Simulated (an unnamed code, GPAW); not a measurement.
GaP (F-43m):

```cif
data_structure
_symmetry_space_group_name_H-M 'P 1'
_symmetry_Int_Tables_number 1
_cell_length_a 3.8541
_cell_length_b 3.8541
_cell_length_c 3.8541
_cell_angle_alpha 60.000
_cell_angle_beta 60.000
_cell_angle_gamma 60.000
_cell_volume 40.48
loop_
_atom_site_label
_atom_site_type_symbol
_atom_site_fract_x
_atom_site_fract_y
_atom_site_fract_z
_atom_site_occupancy
Ga1 Ga 0.00000 0.00000 0.00000 1
P1 P 0.75000 0.75000 0.75000 1
```

Question: How large are the leading components of χ(2) far below the gap, by density functional theory with LDA and PBE, without spin-orbit coupling?

Answer: By program:

| component | GPAW, LDA, without local fields, mesh 10×10×10 (pm/V) | unnamed code, PBE, with local fields (pm/V) |
| --- | --- | --- |
| xyz | 137.2 | 112.7 |

Sizes are given without sign. The space group F-43m has no centre of inversion. The columns differ in physics, since local fields as a rule lower χ(2), and sums over mesh points converge slowly, so differences of tens of per cent are common.

Measured cost of this study's runs, whether or not they are used above (GaP, 2 atoms), on shared hosts:

| program | run | level | k-mesh | cutoff | hardware | wall time |
| --- | --- | --- | --- | --- | --- | --- |
| unnamed code | SCF and bands | PBE | 7×7×7 | 420 eV | 4 threads of AMD EPYC 7R13 (Zen 3) | 7 s |
| unnamed code | dielectric response | PBE | 7×7×7 | 420 eV | 4 threads of AMD EPYC 7R13 (Zen 3) | 45 s |

Each time is that of one step. Some steps read the files of earlier runs, which need not all be listed here.

[Logs are printed without paths, hosts, clocks, repeated set-up lines and the standing remarks that a program may print on its own settings, such as how far it seeks lower states.]
